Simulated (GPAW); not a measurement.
## Optical spectrum of CaCu2S2, level by level

How far do the settings move the optical read-outs of CaCu2S2?

Method: DFT, PBE, plane-wave PAW (GPAW data sets), scalar-relativistic, RPA, optical limit, in GPAW 26.7.0.

## 1. Starting point

The structure is trigonal, space group P-3m1 (No. 164). The conventional cell has a = 3.940 Å, b = 3.940 Å, c = 6.523 Å, α = 90.00°, β = 90.00°, γ = 120.00°. Nearest to Cu lie 4 S at 2.41 Å. Ca has 6 S at 2.81 Å nearest. Nearest to S lie 4 Cu at 2.41 Å and 3 Ca at 2.81 Å. Farther neighbours and most contacts between anions are not listed.

## 2. Ground state

The self-consistent density comes first; it also tells whether there is a gap, which decides the occupations and the need for a Drude term.

This step: DFT, PBE, plane-wave PAW (GPAW data sets), scalar-relativistic, ground state (GPAW 26.7.0).

gs.py

```python
from ase import Atoms
from ase.dft.bandgap import bandgap
from gpaw import GPAW, PW, FermiDirac

atoms = Atoms(['Cu', 'Cu', 'Ca', 'S', 'S'],
              cell=[[3.939999960606, 0.000000000000, 0.000000000000],
                    [-1.969999980303, 3.412140056795, 0.000000000000],
                    [0.000000000000, 0.000000000000, 6.523000000000]],
              scaled_positions=[[0.666666666667, 0.333333333333, 0.623510000000],
                                [0.333333333333, 0.666666666667, 0.376490000000],
                                [0.000000000000, 0.000000000000, 0.000000000000],
                                [0.666666666667, 0.333333333333, 0.253700000000],
                                [0.333333333333, 0.666666666667, 0.746300000000]],
              pbc=[True, True, True])
atoms.calc = GPAW(mode=PW(500), xc='PBE', kpts={'size': (7, 7, 4), 'gamma': True},
                  occupations=FermiDirac(0.05), maxiter=150, txt='gs.txt')
print('energy (eV)', atoms.get_potential_energy())
print('Fermi level (eV)', atoms.calc.get_fermi_level())
print('valence electrons', atoms.calc.get_number_of_electrons())
print('gap (eV)', bandgap(atoms.calc, output=None)[0])
print('direct gap (eV)', bandgap(atoms.calc, direct=True, output=None)[0])
atoms.calc.write('gs.gpw')
```

Run with:

```
$ OMP_NUM_THREADS=1 python gs.py
```

Numbers of over 12 decimals in the logs are rounded to 6 here.

Log:

```text
__  _  _
 | _ |_)|_||  |
 |__||  | ||/\| - 26.7.0

Versions:
  Python: 3.12.14
  ASE:    3.29.0
  Numpy:  2.5.5
  Scipy:  1.18.1
  Libxc:  7.0.0

Input parameters:
  mode=PW(ecut=500.0),
  kpts=MonkhorstPack(size=(7, 7, 4), gamma=True),
  maxiter=150,
  occupations=Occupations(name='fermi-dirac', width=0.05, fixmagmom=False),
  xc=XC(name='PBE')

Diagonalizing LCAO Hamiltonian
Converting LCAO to pw mode

         S
[...]
|         14 |         4.666 |     2.000 |
|         15 |         4.852 |     2.000 |
[...]
|         29 |        12.663 |     0.000 |
|         30 |        12.663 |     0.000 |

Gap: 1.087 eV
Transition (v -> c):
  (s=0, k=0, n=21, [0.00, 0.00, 0.00]) -> (s=0, k=0, n=22, [0.00, 0.00, 0.00])
No difference between direct/indirect transitions

--- standard output ---
energy (eV) -22.220745
Fermi level (eV) 7.117981
valence electrons 44.0
gap (eV) 1.087444
direct gap (eV) 1.087444
[key lines of the parts left out:]
Converged in 10 steps
Free energy:     -22.220746
dipole moment: (-6.500382, -11.258993, -21.523856)  # |e|*Ang
```

Wall time 46 s (1 thread of Arm Neoverse V1, shared host); peak memory 0.19 GiB.

Read-outs, printed or worked out from the files:

* energy: -22.22 eV
* Fermi energy: 7.118 eV
* gap on the k-mesh: 1.087 eV
* direct gap on the mesh: 1.087 eV
* electrons: 44

There is a gap, 1.09 eV on this mesh (points off the mesh can give less), so no carriers' term is needed.

## 3. Bands for the response

The response needs many more empty bands than the density does.

This step: DFT, PBE, plane-wave PAW (GPAW data sets), scalar-relativistic, bands at fixed density (GPAW 26.7.0).

nscf.py

```python
from ase.dft.bandgap import bandgap
from gpaw import GPAW, FermiDirac

calc = GPAW('gs.gpw').fixed_density(kpts={'size': (9, 9, 5), 'gamma': True}, nbands=58, convergence={'bands': 52},
                                    occupations=FermiDirac(0.001), txt='nscf.txt')
print('gap (eV)', bandgap(calc, output=None)[0])
print('direct gap (eV)', bandgap(calc, direct=True, output=None)[0])
print('top band over the Fermi level (eV)', min(calc.get_eigenvalues(kpt=k)[51] for k in range(len(calc.get_ibz_k_points()))) - calc.get_fermi_level())
calc.write('full.gpw', mode='all')
```

Run with:

```
$ OMP_NUM_THREADS=1 python nscf.py
```

Log:

```text
Diagonalizing LCAO Hamiltonian
Converting LCAO to pw mode
convergence criteria:
- Maximum integral of absolute [eigenst]ate change: 4e-08 eV^2 / valence electron
maximum number of iterations: 150

SCF iterations
|iter     |      energy | eigst |  dens |
|iter:   1||             | +3.18 |       |
|iter:   2||             | +2.02 |       |
|iter:   3||             | +0.98 |       |
[...]
|iter:  11||             | -6.60 |       |
|iter:  12||             | -7.34 |       |
|iter:  13||             | -7.78c|       |
SCF steps: 13
  __  _  _
 | _ |_)|_||  |
 |__||  | ||/\| - 26.7.0

Versions:
  Python: 3.12.14
  ASE:    3.29.0
  Numpy:  2.5.5
  Scipy:  1.18.1
  Libxc:  7.0.0

Input parameters:
  mode=PW(ecut=500.0),
  convergence={'bands': 52},
  gpts=array([21, 21, 35]),
  kpts=MonkhorstPack(size=(9, 9, 5), gamma=True),
  maxiter=150,
  nbands=58,
  occupations=Occupations(name='fermi-dirac', width=0.001, fixmagmom=False),
  parallel={},
  xc=XC(name='PBE')

--- standard output ---
gap (eV) 1.087444
direct gap (eV) 1.087444
top band over the Fermi level (eV) 19.247788
```

Wall time 2.8 min (1 thread); peak memory 0.3 GiB.

## 4. Dielectric function, RPA

Transitions between filled and empty bands, summed over the zone, give the optical response, so mesh, band count and broadening shape it.

The induced potential is part of this response.

This step: DFT, PBE, plane-wave PAW (GPAW data sets), scalar-relativistic, RPA, optical limit (GPAW 26.7.0).

df.py

```python
from gpaw.response.df import DielectricFunction

df = DielectricFunction('full.gpw', frequencies={'type': 'nonlinear', 'domega0': 0.03, 'omega2': 8},
                        ecut=60,
                        eta=0.2,
                        nbands=52,
                        txt='df.txt')
for direction in ['x', 'z']:
    df.get_dielectric_function(xc='RPA', direction=direction, filename=f'df_{direction}.csv')
```

Run with:

```
$ OMP_NUM_THREADS=1 python df.py
```

Log:

```text
Using integrator: PointIntegrator
NonLinearFrequencyDescriptor(from 0.000 to 62.066 eV, 492 points)
Nonperiodic BCs:  [False False False]
Using integrator: PointIntegrator
NonLinearFrequencyDescriptor(from 0.000 to 62.066 eV, 492 points)
Nonperiodic BCs:  [False False False]

Calculating chi0 body with:
    Ground state adapter containing:
    Number of spins: 1
    Number of kpoints: 405
    Number of irreducible kpoints: 50
    Number of completely occupied states: 22
    Number of partially occupied states: 22

    Linear response parametrization:
    q_c: [0.0, 0.0, 0.0]
[...]
Calculating chi0 optical extensions with:
    Ground state adapter containing:
    Number of spins: 1
    Number of kpoints: 405
    Number of irreducible kpoints: 50
    Number of completely occupied states: 22
    Number of partially occupied states: 22

    Linear response parametrization:
    Number of frequency points: 492
    Planewave cutoff: 60.0
    Number of bands: 52
    Number of planewaves: 99
    Broadening (eta): 0.2
Integrating chi0 head and wings.

Symmetries of q_c:
    Direct symmetries (Uq -> q): 12
    Indirect symmetries (TUq -> q): 0
In total 12 allowed symmetries.

50 groups of equivalent kpoints. 87.654321% reduction.

Integral kind: spectral function wings
```

Run time: 34 s. Hardware: 1 thread; peak memory 0.51 GiB.

This step gave:

- electronic dielectric constant ε∞, mean over x, y and z (by symmetry where fewer were run): 7.920

Sum at mesh points, not converged in k; values under the direct gap are tails of Lorentzian lines. The Im ε by photon energy; read off at these points:

```
photon energy (eV)  E ∥ x  E ∥ z
              0.00      0      0
              0.50  0.163  0.136
              1.00  0.811  0.508
              1.50   1.09   1.21
              2.00   2.21   1.72
              2.50   4.38   3.76
              3.00   6.38   8.46
              3.14   6.58   9.12
              3.50   7.66   7.97
              3.64   7.98   7.71
              4.00   6.64   6.74
              4.50   6.32   6.26
              5.00   5.45   5.73
              5.50   4.71   5.11
              6.00   5.41   5.11
              6.50   6.08   5.06
              7.00   6.28   6.24
              7.50   5.12   4.91
              8.00   5.23   4.55
              8.50   4.79   4.59
              9.00   4.45   3.91
              9.50   3.12   3.43
             10.00   2.29   2.49
             10.50   2.02   2.15
             11.00   1.71   1.82
             11.50   1.69   1.89
             12.00   1.63   1.74
             12.50   1.49   1.58
             13.00   1.30   1.52
             13.50   1.10   1.27
             14.00  0.998   1.05
             14.50  0.847  0.933
             15.00  0.707  0.845
             15.50  0.687  0.884
             16.00  0.690  0.928
             16.50  0.659  0.939
             17.00  0.624  0.949
             17.50  0.612  0.819
             18.00  0.614  0.644
             18.50  0.622  0.592
             19.00  0.572  0.519
```

## 5. ALDA kernel

The adiabatic LDA kernel adds short-range exchange and correlation to the response; in crystals it binds no excitons.

This step: DFT, PBE, plane-wave PAW (GPAW data sets), scalar-relativistic, linear-response TDDFT with the ALDA kernel, optical limit (GPAW 26.7.0).

df.py: that of step 4 with these lines changed.

```diff
@@ -8,2 +8,2 @@
 for direction in ['x', 'z']:
-    df.get_dielectric_function(xc='RPA', direction=direction, filename=f'df_{direction}.csv')
+    df.get_dielectric_function(xc='ALDA', direction=direction, filename=f'df_{direction}.csv')
```

Run with:

```
$ OMP_NUM_THREADS=1 python df.py
```

Log:

```text
Using integrator: PointIntegrator
NonLinearFrequencyDescriptor(from 0.000 to 62.066 eV, 492 points)
Nonperiodic BCs:  [False False False]
Using integrator: PointIntegrator
NonLinearFrequencyDescriptor(from 0.000 to 62.066 eV, 492 points)
Nonperiodic BCs:  [False False False]

Calculating chi0 body with:
    Ground state adapter containing:
    Number of spins: 1
    Number of kpoints: 405
    Number of irreducible kpoints: 50
    Number of completely occupied states: 22
    Number of partially occupied states: 22

    Linear response parametrization:
    q_c: [0.0, 0.0, 0.0]
[...]
Calculating chi0 optical extensions with:
    Ground state adapter containing:
    Number of spins: 1
    Number of kpoints: 405
    Number of irreducible kpoints: 50
    Number of completely occupied states: 22
    Number of partially occupied states: 22

    Linear response parametrization:
    Number of frequency points: 492
    Planewave cutoff: 60.0
    Number of bands: 52
    Number of planewaves: 99
    Broadening (eta): 0.2
Integrating chi0 head and wings.

Symmetries of q_c:
    Direct symmetries (Uq -> q): 12
    Indirect symmetries (TUq -> q): 0
In total 12 allowed symmetries.

50 groups of equivalent kpoints. 87.654321% reduction.

Integral kind: spectral function wings
```

The job ended after 47 s (1 thread; peak memory 0.97 GiB).

This step gave:

```
electronic dielectric constant ε∞, mean over x, y and z (by symmetry where fewer were run) : 8.220
```

The runs together, line E ∥ x. The Im ε, E ∥ x by photon energy; read off at these points:

```
photon energy (eV)  base run  ALDA kernel
              0.00         0            0
              0.50     0.163        0.169
              1.00     0.811        0.838
              1.50      1.09         1.14
              2.00      2.21         2.32
              2.50      4.38         4.63
              3.00      6.38         6.69
              3.50      7.66         7.99
              3.59      7.98         8.27
              3.64      7.98         8.23
              4.00      6.64         6.84
              4.50      6.32         6.52
              5.00      5.45         5.61
              5.50      4.71         4.95
              6.00      5.41         5.94
              6.50      6.08         6.78
              6.76      6.20         6.84
              7.00      6.28         6.78
              7.50      5.12         5.30
              8.00      5.23         5.38
              8.50      4.79         4.84
              9.00      4.45         4.36
              9.50      3.12         2.99
             10.00      2.29         2.24
             10.50      2.02         1.99
             11.00      1.71         1.71
             11.50      1.69         1.71
             12.00      1.63         1.64
             12.50      1.49         1.49
             13.00      1.30         1.30
             13.50      1.10         1.11
             14.00     0.998         1.01
             14.50     0.847        0.850
             15.00     0.707        0.717
             15.50     0.687        0.704
             16.00     0.690        0.720
             16.50     0.659        0.675
             17.00     0.624        0.638
             17.50     0.612        0.627
             18.00     0.614        0.622
             18.50     0.622        0.622
             19.00     0.572        0.561
```

ε∞ goes from 7.92 to 8.22, at about the same cost with the bands' step included (this step alone took 47 s, against 34 s).

The most distinct maxima of the Im ε, E ∥ x (base run) lie at 3.64 and 7.04 eV, the highest at 3.64 eV. 

## 6. Results

```json
{
  "electronic dielectric constant ε∞, mean over x, y and z (by symmetry where fewer were run) (RPA)": "7.92"
}
```

What this shows: ε∞ moves in “ALDA kernel” (+4 %). On the mesh the gap is 1.09 eV and the least direct gap 1.09 eV. In the base spectrum excitons and phonon-assisted transitions are missing; PBE gaps are as a rule too small, which pulls the onset down and ε∞ up. The curves end at 19 eV, about where the summed bands run out. In this version of GPAW the matrix elements of the optical limit are incomplete, which can lower ε − 1 by up to a tenth where first-row anions or d states rule, and shift it by more in d metals. In the base run the sum runs over mesh points 0.20 Å⁻¹ apart with no interpolation, so peaks are partly noise of the mesh; over so small a direct gap single mesh points weigh heavily, so ε∞, n and their changes from run to run can be far off.

[Machine, clock and banner lines and Python warnings are left out of the logs.]

[Logs are printed without paths, hosts, clocks, repeated set-up lines and the standing remarks that a program may print on its own settings, such as how far it seeks lower states.]

[Hosts, paths, dates, database ids (printed as entryN), source tags and the programs' standing remarks are cut or masked in the printed files.]
